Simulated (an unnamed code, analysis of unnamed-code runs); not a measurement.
# A hop of Mg in MgF2 (P4_2/mnm), charge −2, part 2 of 3

Wanted: path and barrier of a jump of Mg in MgF2 (P4_2/mnm) at charge −2. The case: V_Mg hop (3.6 Å), in a cell of 72 host atoms with 1 Mg taken out.

unnamed code; plane-wave PAW DFT, PBEsol; nudged elastic band between two relaxed defect structures at fixed charge in a uniform background; PAW set soft_1.

So far: The starting structure; Relaxation of the start point, charge −2; Relaxation of the end point, charge −2.

**4. Nudged elastic band, charge −2**

5 movable images are laid between the ends on a pair-potential path, which keeps atoms from colliding in the first guess. Each image feels the true force across the path and a spring force along it. The highest image is set to climb to the top of the path.

This step: plane-wave PAW DFT, PBEsol; nudged elastic band between two relaxed defect structures at fixed charge in a uniform background; PAW set soft_1.

Input file qm2.neb/input.yaml:

```yaml
crystal:
  lattice:
    - [9.27873723, 0.0, 0.0]
    - [0.0, 9.27873723, 0.0]
    - [0.0, 0.0, 9.19092355]
  atoms:
    - { symbol: Mg, position: [0.2498519, 0.24988437, 0.16679638] }
    - { symbol: Mg, position: [-0.00011731, -4.079e-05, -0.00022617] }
    - { symbol: F, position: [0.34605785, 0.34621291, 0.00327819] }
    - { symbol: F, position: [0.4039653, 0.10042184, 0.16677272] }
    - { symbol: F, position: [0.15176311, 0.1518092, -0.00082285] }
    - { symbol: F, position: [0.10034816, 0.40397523, 0.16678607] }
    - { symbol: Mg, position: [0.25501626, 0.25507694, 0.50288476] }
    - { symbol: Mg, position: [-0.00013378, -7.132e-05, 0.33378656] }
    - { symbol: F, position: [0.34607983, 0.3461722, 0.33034052] }
    - { symbol: F, position: [0.40259362, 0.097453, 0.4986245] }
    - { symbol: F, position: [0.15175948, 0.15178299, 0.3343873] }
    - { symbol: F, position: [0.09738534, 0.40263291, 0.49866791] }
    - { symbol: Mg, position: [0.25507655, 0.25513593, 0.83069562] }
    - { symbol: Mg, position: [-9.426e-05, -5.941e-05, 0.66677885] }
    - { symbol: F, position: [0.34146335, 0.34141672, 0.66676336] }
    - { symbol: F, position: [0.40261141, 0.09747731, 0.83494418] }
    - { symbol: F, position: [0.14892763, 0.14893381, 0.66679392] }
    - { symbol: F, position: [0.09740701, 0.40265814, 0.83487727] }
    - { symbol: Mg, position: [0.25156585, 0.74824729, 0.16677298] }
    - { symbol: Mg, position: [-0.00010804, 0.49991486, 0.00035674] }
    - { symbol: F, position: [0.3417866, 0.85718342, 0.00350828] }
    - { symbol: F, position: [0.40159345, 0.59824482, 0.16677141] }
    - { symbol: F, position: [0.14262469, 0.65801394, 0.00352148] }
    - { symbol: F, position: [0.09704613, 0.9027715, 0.16677388] }
    - { symbol: Mg, position: [0.25024157, 0.74959364, 0.49993171] }
    - { symbol: Mg, position: [-0.00010248, 0.4999239, 0.33319579] }
    - { symbol: F, position: [0.34177971, 0.85720352, 0.33002633] }
    - { symbol: F, position: [0.39115609, 0.60867271, 0.47564769] }
    - { symbol: F, position: [0.14263271, 0.65801345, 0.33002399] }
    - { symbol: F, position: [0.09770328, 0.90208153, 0.49943155] }
    - { symbol: Mg, position: [0.2502103, 0.74957404, 0.83360882] }
    - { symbol: Mg, position: [-0.00016375, 0.49996108, 0.66677157] }
    - { symbol: F, position: [0.34352567, 0.85418602, 0.66679086] }
    - { symbol: F, position: [0.39113559, 0.6086549, 0.8578776] }
    - { symbol: F, position: [0.14562, 0.65626614, 0.66675316] }
    - { symbol: F, position: [0.0976997, 0.90208046, 0.83413376] }
    - { symbol: Mg, position: [0.74818121, 0.25162488, 0.16675541] }
    - { symbol: Mg, position: [0.49989267, -9.242e-05, 0.00035886] }
    - { symbol: F, position: [0.85713531, 0.34184559, 0.00349454] }
    - { symbol: F, position: [0.9027432, 0.09713335, 0.16678505] }
    - { symbol: F, position: [0.65802451, 0.14259397, 0.0035292] }
    - { symbol: F, position: [0.59815959, 0.40162319, 0.16679733] }
    - { symbol: Mg, position: [0.7495486, 0.25027991, 0.49992157] }
    - { symbol: Mg, position: [0.49989372, -8.008e-05, 0.33320148] }
    - { symbol: F, position: [0.85714533, 0.34183981, 0.33001325] }
    - { symbol: F, position: [0.90206681, 0.09778589, 0.49944989] }
    - { symbol: F, position: [0.65799742, 0.14264484, 0.33002624] }
    - { symbol: F, position: [0.608631, 0.39119855, 0.47562949] }
    - { symbol: Mg, position: [0.74951828, 0.25026357, 0.83358787] }
    - { symbol: Mg, position: [0.49983673, -2.483e-05, 0.66677906] }
    - { symbol: F, position: [0.85408788, 0.3436285, 0.66678472] }
    - { symbol: F, position: [0.9020629, 0.09778368, 0.83410542] }
    - { symbol: F, position: [0.65622288, 0.14567057, 0.66674292] }
    - { symbol: F, position: [0.60850974, 0.3910557, 0.85801019] }
    - { symbol: Mg, position: [0.74991151, 0.74994762, 0.1667748] }
    - { symbol: Mg, position: [0.49987169, 0.49996655, -0.00756431] }
    - { symbol: F, position: [0.8479899, 0.8480896, -0.0008085] }
    - { symbol: F, position: [0.89940105, 0.59587254, 0.16677369] }
    - { symbol: F, position: [0.65366258, 0.65369774, 0.00320274] }
    - { symbol: F, position: [0.59580285, 0.89941135, 0.16678435] }
    - { symbol: Mg, position: [0.74471267, 0.74477298, 0.50287465] }
    - { symbol: Mg, position: [0.49987299, 0.4999243, 0.34113436] }
    - { symbol: F, position: [0.84798623, 0.84807741, 0.33437906] }
    - { symbol: F, position: [0.9023584, 0.59722168, 0.49861177] }
    - { symbol: F, position: [0.65364378, 0.65369907, 0.33032004] }
    - { symbol: F, position: [0.59712716, 0.90237842, 0.49867345] }
    - { symbol: Mg, position: [0.74475838, 0.74482499, 0.83066324] }
    - { symbol: F, position: [0.85085703, 0.85095171, 0.6667593] }
    - { symbol: F, position: [0.90237493, 0.59723706, 0.83492981] }
    - { symbol: F, position: [0.65846914, 0.65830883, 0.66679162] }
    - { symbol: F, position: [0.59713095, 0.90238627, 0.8348762] }
total_charge: -2
basis:
  ecutwfc: 420
  xc_grid: 2
hamiltonian:
  xc: pbesol
  pseudopotentials: { kind: paw, paw: { folder: soft_1 }, xc_functional: pbe }
kpoints:
  mp_grid: { grid: [1, 1, 1], shift: [0.25, 0.25, 0.25] }
scf:
  occupations: { method: fixed }
  max_iter: 150
output:
  forces: true
neb:
  images: 5
  f_tol: 0.04
  climbing: true
  initial_path: idpp
  max_iterations: 45
  order_check: false
  final_atoms:
    - { symbol: Mg, position: [0.24880535, 0.24885421, 0.16765394] }
    - { symbol: Mg, position: [-0.00291453, -0.00286296, 0.00066034] }
[... 25 atom lines left out ...]
    - { symbol: F, position: [0.3945709, 0.59255433, 0.50065402] }
[... 5 atom lines left out ...]
    - { symbol: F, position: [0.39158417, 0.59079947, 0.83738029] }
[... 13 atom lines left out ...]
    - { symbol: F, position: [0.59248162, 0.39458582, 0.50065164] }
[... 5 atom lines left out ...]
    - { symbol: F, position: [0.59072025, 0.39159604, 0.83739028] }
[... 6 atom lines left out ...]
    - { symbol: Mg, position: [0.49920046, 0.49923856, 0.66743581] }
    - { symbol: Mg, position: [0.49920163, 0.49924309, 0.33384593] }
[... 1 atom line left out ...]
    - { symbol: F, position: [0.90728121, 0.59036487, 0.50066308] }
    - { symbol: F, position: [0.64017532, 0.64013093, 0.30987377] }
    - { symbol: F, position: [0.59026492, 0.90729203, 0.50066367] }
    - { symbol: Mg, position: [0.74882784, 0.748871, 0.82603975] }
    - { symbol: F, position: [0.85744656, 0.8575556, 0.69144267] }
[... 1 atom line left out ...]
    - { symbol: F, position: [0.64015347, 0.6401199, 0.69155822] }
    - { symbol: F, position: [0.59504326, 0.90259366, 0.83706384] }
```

The run is started by

```
dft run input.yaml --threads 4 --pin off --max-ram 8478MiB --backend cpu --events-out ev --progress --plain --runs-dir out
```

Numbers of over 12 decimals in the logs are rounded to 6 here.

The program printed:

```text
[...]
Warning: neb: disabling space-group detection — the band's intermediate images generally break the endpoint symmetry, so the full k-mesh is solved, and no spatial operation symmetrises the density, except that a semilocal band can use its path's symmetry [...]
[...]
parallel-image band execution: 3 concurrent image workers
NEB image 0
Crystal: 71 atoms, lattice volume = 791.292 Å³
Basis set: ecut = 420 eV, 15483 PW (Γ), exchange–correlation on 128×128×128 points (8 copies of the dense FFT grid, shifted against one another)
Bands: 355, of which v1, the nominal top of the filled ones, is band 284 counted from 1 (283 counted from 0)
Symmetry: 1 space group operations
k-points: 1
[...]
SCF iter   1: F=—  HF=-82524.204217 eV  |F-HF|=—  |Δ(HF+E_count)|=         —  Δρ=1.14e-1  dr2=6.76e1  ethr=3.10e-3  ⟨swp⟩=5.0  Hψ=1188  notcnv=0  defer=68
[...]
SCF iter  11: F=-82501.088785 eV  HF=-82501.088785 eV  |F-HF|=1.25e-8  |Δ(HF+E_count)|=   4.37e-8  Δρ=1.15e-6  dr2=8.66e-9  ethr=1.76e-11  ⟨swp⟩=4.0  Hψ=950  notcnv=0
SCF 1 converged in 11 iterations: F = -82501.088785 eV  dr2 = 8.66e-9
[...]
NSCF: frozen V_eff on 1 k-points
NEB image 6
SCF iter   1: F=—  HF=-82524.208843 eV  |F-HF|=—  |Δ(HF+E_count)|=         —  Δρ=1.14e-1  dr2=6.76e1  ethr=3.10e-3  ⟨swp⟩=5.0  Hψ=1193  notcnv=0  defer=68
[...]
SCF iter  11: F=-82501.088645 eV  HF=-82501.088645 eV  |F-HF|=1.31e-8  |Δ(HF+E_count)|=   4.86e-8  Δρ=1.17e-6  dr2=8.93e-9  ethr=1.76e-11  ⟨swp⟩=4.0  Hψ=1053  notcnv=0
SCF 2 converged in 11 iterations: F = -82501.088645 eV  dr2 = 8.93e-9
[...]
NEB end point (image 0): max|allowed force component| = 5.456e-3 eV/Å (the criterion of neb.relax_end_points is 1.000e-2)
NEB end point (image 6): max|allowed force component| = 1.282e-2 eV/Å (the criterion of neb.relax_end_points is 1.000e-2)
NEB image 1
[...]
SCF iter   1: F=—  HF=-82523.179796 eV  |F-HF|=—  |Δ(HF+E_count)|=         —  Δρ=1.13e-1  dr2=6.77e1  ethr=3.10e-3  ⟨swp⟩=5.0  Hψ=1053  notcnv=0  defer=69
[...]
SCF iter  11: F=-82499.991647 eV  HF=-82499.991647 eV  |F-HF|=6.91e-9  |Δ(HF+E_count)|=   1.55e-7  Δρ=1.29e-6  dr2=1.01e-8  ethr=1.76e-11  ⟨swp⟩=4.0  Hψ=928  notcnv=0
SCF 3 converged in 11 iterations: F = -82499.991647 eV  dr2 = 1.01e-8
NEB image 2
[...]
SCF iter   1: F=—  HF=-82521.405407 eV  |F-HF|=—  |Δ(HF+E_count)|=         —  Δρ=1.14e-1  dr2=6.80e1  ethr=3.10e-3  ⟨swp⟩=5.0  Hψ=1055  notcnv=0  defer=69
[...]
SCF iter  11: F=-82498.156049 eV  HF=-82498.156049 eV  |F-HF|=1.75e-8  |Δ(HF+E_count)|=   2.06e-7  Δρ=2.74e-6  dr2=3.39e-8  ethr=1.76e-11  ⟨swp⟩=4.0  Hψ=1105  notcnv=0
SCF 4 converged in 11 iterations: F = -82498.156049 eV  dr2 = 3.39e-8
NEB image 3
[...]
SCF iter   1: F=—  HF=-82519.992165 eV  |F-HF|=—  |Δ(HF+E_count)|=         —  Δρ=1.14e-1  dr2=6.82e1  ethr=3.10e-3  ⟨swp⟩=5.0  Hψ=1102  notcnv=0  defer=69
[...]
SCF iter  11: F=-82496.685686 eV  HF=-82496.685686 eV  |F-HF|=6.49e-8  |Δ(HF+E_count)|=   2.06e-7  Δρ=4.67e-6  dr2=9.41e-8  ethr=1.76e-11  ⟨swp⟩=5.0  Hψ=1114  notcnv=0
SCF 5 converged in 11 iterations: F = -82496.685686 eV  dr2 = 9.41e-8
NEB image 4
[...]
SCF iter   1: F=—  HF=-82520.637620 eV  |F-HF|=—  |Δ(HF+E_count)|=         —  Δρ=1.13e-1  dr2=6.79e1  ethr=3.10e-3  ⟨swp⟩=5.0  Hψ=1056  notcnv=0  defer=69
[...]
SCF iter  11: F=-82497.393887 eV  HF=-82497.393887 eV  |F-HF|=3.45e-8  |Δ(HF+E_count)|=   1.98e-7  Δρ=3.51e-6  dr2=5.37e-8  ethr=1.76e-11  ⟨swp⟩=4.0  Hψ=1114  notcnv=0
SCF 6 converged in 11 iterations: F = -82497.393887 eV  dr2 = 5.37e-8
NEB image 5
SCF iter   1: F=—  HF=-82523.048556 eV  |F-HF|=—  |Δ(HF+E_count)|=         —  Δρ=1.13e-1  dr2=6.77e1  ethr=3.10e-3  ⟨swp⟩=5.0  Hψ=1052  notcnv=0  defer=69
[...]
SCF iter  11: F=-82499.852694 eV  HF=-82499.852694 eV  |F-HF|=2.88e-9  |Δ(HF+E_count)|=   1.76e-7  Δρ=1.55e-6  dr2=1.32e-8  ethr=1.76e-11  ⟨swp⟩=3.0  Hψ=927  notcnv=0
SCF 7 converged in 11 iterations: F = -82499.852694 eV  dr2 = 1.32e-8
NEB iter   1: max|band force component| = 1.154e1 eV/Å  barrier→ = 4.4031 eV  barrier← = 4.4030 eV  Δτ_max = 0.1938 Å  (77 SCF iters)
NEB image 1
[...]
SCF iter   8: F=-82500.453310 eV  HF=-82500.453310 eV  |F-HF|=1.57e-9  |Δ(HF+E_count)|=   6.26e-8  Δρ=1.27e-6  dr2=8.99e-9  ethr=1.76e-11  ⟨swp⟩=4.0  Hψ=963  notcnv=0
SCF 8 converged in 8 iterations: F = -82500.453310 eV  dr2 = 8.99e-9
NEB image 2
[...]
SCF iter   8: F=-82499.570806 eV  HF=-82499.570806 eV  |F-HF|=3.70e-8  |Δ(HF+E_count)|=   2.08e-7  Δρ=3.82e-6  dr2=7.06e-8  ethr=1.76e-11  ⟨swp⟩=4.0  Hψ=1211  notcnv=0
SCF 9 converged in 8 iterations: F = -82499.570806 eV  dr2 = 7.06e-8
NEB image 3
[...]
SCF iter   9: F=-82498.795726 eV  HF=-82498.795726 eV  |F-HF|=2.33e-9  |Δ(HF+E_count)|=   1.64e-8  Δρ=8.57e-7  dr2=5.70e-9  ethr=1.76e-11  ⟨swp⟩=4.0  Hψ=1069  notcnv=0
SCF 10 converged in 9 iterations: F = -82498.795726 eV  dr2 = 5.70e-9
NEB image 4
[...]
SCF iter   8: F=-82498.764734 eV  HF=-82498.764734 eV  |F-HF|=2.53e-8  |Δ(HF+E_count)|=   1.35e-7  Δρ=3.19e-6  dr2=5.37e-8  ethr=1.76e-11  ⟨swp⟩=4.0  Hψ=1211  notcnv=0
SCF 11 converged in 8 iterations: F = -82498.764734 eV  dr2 = 5.37e-8
NEB image 5
[...]
SCF iter   8: F=-82500.303088 eV  HF=-82500.303088 eV  |F-HF|=4.67e-9  |Δ(HF+E_count)|=   8.51e-8  Δρ=1.48e-6  dr2=1.08e-8  ethr=1.76e-11  ⟨swp⟩=4.0  Hψ=1116  notcnv=0
SCF 12 converged in 8 iterations: F = -82500.303088 eV  dr2 = 1.08e-8
NEB iter   2: max|band force component| = 5.761e0 eV/Å  barrier→ = 2.3241 eV  barrier← = 2.3239 eV  Δτ_max = 0.2000 Å  (41 SCF iters)
NEB image 1
[...]
SCF iter   8: F=-82500.704484 eV  HF=-82500.704484 eV  |F-HF|=6.53e-9  |Δ(HF+E_count)|=   1.11e-7  Δρ=1.79e-6  dr2=2.36e-8  ethr=1.76e-11  ⟨swp⟩=4.0  Hψ=1155  notcnv=0
SCF 13 converged in 8 iterations: F = -82500.704484 eV  dr2 = 2.36e-8
NEB image 2
[...]
SCF iter   8: F=-82500.303007 eV  HF=-82500.303007 eV  |F-HF|=2.46e-8  |Δ(HF+E_count)|=   3.47e-7  Δρ=3.05e-6  dr2=7.05e-8  ethr=1.76e-11  ⟨swp⟩=4.0  Hψ=1199  notcnv=0
SCF 14 converged in 8 iterations: F = -82500.303007 eV  dr2 = 7.05e-8
NEB image 3
[...]
SCF iter   8: F=-82499.773454 eV  HF=-82499.773454 eV  |F-HF|=1.70e-8  |Δ(HF+E_count)|=   3.84e-7  Δρ=3.18e-6  dr2=8.06e-8  ethr=1.76e-11  ⟨swp⟩=4.0  Hψ=1198  notcnv=0
[...]
SCF iter   7: F=-82500.098659 eV  HF=-82500.098659 eV  |F-HF|=1.46e-11  |Δ(HF+E_count)|=  6.11e-10  Δρ=9.29e-7  dr2=5.45e-9  ethr=1.76e-11  ⟨swp⟩=4.0  Hψ=1078  notcnv=0
SCF 40 converged in 7 iterations: F = -82500.098659 eV  dr2 = 5.45e-9
NEB image 4
[...]
SCF iter   7: F=-82499.589995 eV  HF=-82499.589995 eV  |F-HF|=3.77e-9  |Δ(HF+E_count)|=   4.37e-8  Δρ=1.02e-6  dr2=5.96e-9  ethr=1.76e-11  ⟨swp⟩=4.0  Hψ=1119  notcnv=0
SCF 41 converged in 7 iterations: F = -82499.589995 eV  dr2 = 5.96e-9
NEB image 5
[...]
SCF iter   6: F=-82500.529676 eV  HF=-82500.529676 eV  |F-HF|=3.35e-8  |Δ(HF+E_count)|=   1.67e-7  Δρ=3.61e-6  dr2=6.53e-8  ethr=1.76e-11  ⟨swp⟩=5.0  Hψ=1185  notcnv=0
SCF 42 converged in 6 iterations: F = -82500.529676 eV  dr2 = 6.53e-8
NEB image 1
[...]
NEB image 2
[...]
NEB image 3
[...]
NEB image 5
[...]
NEB image 4
[...]
the band table was solved once a step of the walk had ended and its energy, with any forces and stress, was formed, with the checks that follow a solve (1415 applications of the Hamiltonian). They found nothing against the state; [...]
NEB iter   8: max|band force component| = 3.129e-2 eV/Å  barrier→ = 1.4988 eV  barrier← = 1.4986 eV  CI = image 4  Δτ_max = 0.0000 Å  (31 SCF iters)
SCF converged after 7 iterations
Free energy (F): -82499.589995 eV
[...]
Internal energy: -82499.589995 eV  (E = F + TS)
E sigma→0 (E₀):  -82499.589995 eV
Fermi energy:    2.492976 eV
[...]
--- Forces (eV/Å), atoms counted from 1 ---
  atom   1  Mg    -0.00600342    -0.00536296     0.00321648
  atom   2  Mg    -0.01061126    -0.00848462     0.00747103
  [... 25 atoms left out ...]
  atom  28  F      0.00434700     0.00119086    -0.00167562
  [... 19 atoms left out ...]
  atom  48  F      0.00020112     0.00095308    -0.01223889
  [... 12 atoms left out ...]
  atom  61  Mg     0.00176538     0.00470137     0.01912840
  atom  62  Mg     0.00376167     0.00650901     0.01118133
  [... 1 atom left out ...]
  atom  64  F      0.00634775     0.00057057    -0.00356355
  atom  65  F     -0.00266212    -0.00885725     0.00347925
  atom  66  F      0.00327674     0.00775098    -0.00090309
  atom  67  Mg    -0.00317386     0.00216035    -0.00847047
  atom  68  F     -0.00013935     0.00038410    -0.00129946
  [... 1 atom left out ...]
  atom  70  F      0.00675541     0.00672346    -0.00757993
  [... 1 atom left out ...]
  max |Σ_I F_I| component: 7.02e-5 eV/Å
--- Band table (eV) ---
[...]
this run last wrote the band of iteration 8 to <dir>
--- NEB band (7 images, 8 band iterations, 329 SCF iterations) ---
  forward barrier  = 1.498789 eV
  backward barrier = 1.498649 eV
  climbing image's point = of an order that was not read
  energies are F+E_penalty+E_count in eV, relative to image 0
  image     s (Å)  Δ vs image 0  max|band force component| (eV/Å)
      0    0.0000      0.000000                                 —
      1    0.7913      0.352371                          7.203e-3
      2    1.5827      0.553922                          2.376e-2
      3    2.3740      0.990126                          3.129e-2
  *   4    3.1652      1.498789                          1.826e-2
      5    3.9664      0.559109                          2.401e-2
      6    4.7676      0.000140                                 —
  climbing-image geometry (image 4):
  cell:  # Å, volume = 791.2922 Å³
    - [9.27873723, 0.0, 0.0]
    - [0.0, 9.27873723, 0.0]
    - [0.0, 0.0, 9.19092355]
  atoms:
    - { symbol: Mg, position: [0.246622, 0.246799, 0.163442] }
    - { symbol: Mg, position: [0.002353, 0.002338, 0.001744] }
    - { symbol: F, position: [0.349031, 0.348512, 0.000342] }
    - { symbol: F, position: [0.401223, 0.097429, 0.169389] }
    - { symbol: F, position: [0.154235, 0.154628, -0.004234] }
    - { symbol: F, position: [0.097578, 0.401702, 0.169325] }
    - { symbol: Mg, position: [0.250654, 0.250644, 0.501870] }
    - { symbol: Mg, position: [-0.001473, -0.001713, 0.334515] }
    - { symbol: F, position: [0.343659, 0.343424, 0.327007] }
    - { symbol: F, position: [0.399863, 0.098588, 0.500107] }
    - { symbol: F, position: [0.151029, 0.151342, 0.333647] }
    - { symbol: F, position: [0.098859, 0.400301, 0.499996] }
    - { symbol: Mg, position: [0.257496, 0.257552, 0.827356] }
    - { symbol: Mg, position: [0.001161, 0.001116, 0.669380] }
    - { symbol: F, position: [0.346588, 0.346553, 0.660381] }
    - { symbol: F, position: [0.402601, 0.097350, 0.833560] }
    - { symbol: F, position: [0.151184, 0.151671, 0.668324] }
    - { symbol: F, position: [0.097515, 0.403005, 0.833708] }
    - { symbol: Mg, position: [0.247679, 0.750155, 0.164783] }
    - { symbol: Mg, position: [-0.001047, 0.498402, 0.003346] }
    - { symbol: F, position: [0.346485, 0.849566, 0.000748] }
    - { symbol: F, position: [0.394916, 0.595485, 0.151933] }
    - { symbol: F, position: [0.145097, 0.655159, 0.002172] }
    - { symbol: F, position: [0.106364, 0.909200, 0.166178] }
    - { symbol: Mg, position: [0.244614, 0.750990, 0.498562] }
    - { symbol: Mg, position: [-0.006810, 0.501092, 0.339384] }
    - { symbol: F, position: [0.342945, 0.847346, 0.330767] }
    - { symbol: F, position: [0.391628, 0.596041, 0.477724] }
    - { symbol: F, position: [0.146331, 0.653146, 0.330765] }
    - { symbol: F, position: [0.102229, 0.906448, 0.501192] }
    - { symbol: Mg, position: [0.248164, 0.748142, 0.833007] }
    - { symbol: Mg, position: [-0.005788, 0.503877, 0.667368] }
    - { symbol: F, position: [0.346322, 0.845540, 0.665844] }
    - { symbol: F, position: [0.392291, 0.602604, 0.833638] }
    - { symbol: F, position: [0.146602, 0.654797, 0.664338] }
    - { symbol: F, position: [0.106446, 0.907128, 0.838859] }
    - { symbol: Mg, position: [0.750208, 0.247718, 0.164741] }
    - { symbol: Mg, position: [0.498192, -0.000704, 0.003435] }
    - { symbol: F, position: [0.849731, 0.346269, 0.000671] }
    - { symbol: F, position: [0.908889, 0.106002, 0.166189] }
    - { symbol: F, position: [0.654464, 0.146100, 0.002094] }
    - { symbol: F, position: [0.595764, 0.395319, 0.151809] }
    - { symbol: Mg, position: [0.751250, 0.244120, 0.498375] }
    - { symbol: Mg, position: [0.500888, -0.006551, 0.339309] }
    - { symbol: F, position: [0.847731, 0.342590, 0.330717] }
    - { symbol: F, position: [0.906361, 0.101633, 0.501119] }
    - { symbol: F, position: [0.652978, 0.146533, 0.330506] }
    - { symbol: F, position: [0.596488, 0.391045, 0.477469] }
    - { symbol: Mg, position: [0.747981, 0.248346, 0.832889] }
    - { symbol: Mg, position: [0.504208, -0.006088, 0.667439] }
    - { symbol: F, position: [0.845981, 0.345805, 0.665666] }
    - { symbol: F, position: [0.906652, 0.106067, 0.838847] }
    - { symbol: F, position: [0.654589, 0.146927, 0.664306] }
    - { symbol: F, position: [0.603525, 0.393965, 0.832549] }
    - { symbol: Mg, position: [0.744546, 0.744653, 0.192667] }
    - { symbol: Mg, position: [0.504764, 0.504773, -0.023262] }
    - { symbol: F, position: [0.852770, 0.852370, 0.018413] }
    - { symbol: F, position: [0.897104, 0.592234, 0.170562] }
    - { symbol: F, position: [0.654919, 0.655308, 0.014480] }
    - { symbol: F, position: [0.592467, 0.897563, 0.170558] }
    - { symbol: Mg, position: [0.566772, 0.565674, 0.578303] }
    - { symbol: Mg, position: [0.489097, 0.489080, 0.306439] }
    - { symbol: F, position: [0.855706, 0.855166, 0.322341] }
    - { symbol: F, position: [0.893877, 0.581833, 0.503215] }
    - { symbol: F, position: [0.633737, 0.633778, 0.342518] }
    - { symbol: F, position: [0.582465, 0.894789, 0.502807] }
    - { symbol: Mg, position: [0.763097, 0.763174, 0.849845] }
    - { symbol: F, position: [0.860982, 0.860140, 0.698115] }
    - { symbol: F, position: [0.906180, 0.598807, 0.841892] }
    - { symbol: F, position: [0.655262, 0.658962, 0.718391] }
    - { symbol: F, position: [0.599667, 0.907603, 0.842402] }
```

Elapsed: 14 min, on 4 threads of Arm Neoverse V1, shared host; peak memory 4.2 GiB; 37 min of CPU time.

Reading the cycles: dr2 is the Hartree energy of the density residual (eV), the measure of convergence; HF is the Harris–Foulkes estimate of the energy, which meets the free energy F at convergence.

The path, image by image:

| image | path (Å) | energy (eV) | Mg61: x, y, z (Å) |
| --- | --- | --- | --- |
| 0 | 0.000 | 0.0000 | 6.910, 6.911, 4.622 |
| 1 | 0.791 | 0.3524 | 6.529, 6.534, 4.696 |
| 2 | 1.583 | 0.5539 | 6.041, 6.066, 4.745 |
| 3 | 2.374 | 0.9901 | 5.663, 5.670, 4.940 |
| 4 | 3.165 | 1.4988 | 5.259, 5.249, 5.315 |
| 5 | 3.966 | 0.5591 | 4.882, 4.876, 5.825 |
| 6 | 4.768 | 0.0001 | 4.632, 4.632, 6.134 |

Numbers from this step:

* free energy: -82499.5900 eV
* barrier forward: 1.499 eV
* barrier backward: 1.499 eV
* end less start: 1.40e-4 eV
* hop length: 3.559 Å

(Part 2 of 3 ends here.)

[Logs are printed without paths, hosts, clocks, repeated set-up lines and the standing remarks that a program may print on its own settings, such as how far it seeks lower states.]

[Hosts, paths, dates, database ids (printed as entryN), source tags and the programs' standing remarks are cut or masked in the printed files.]
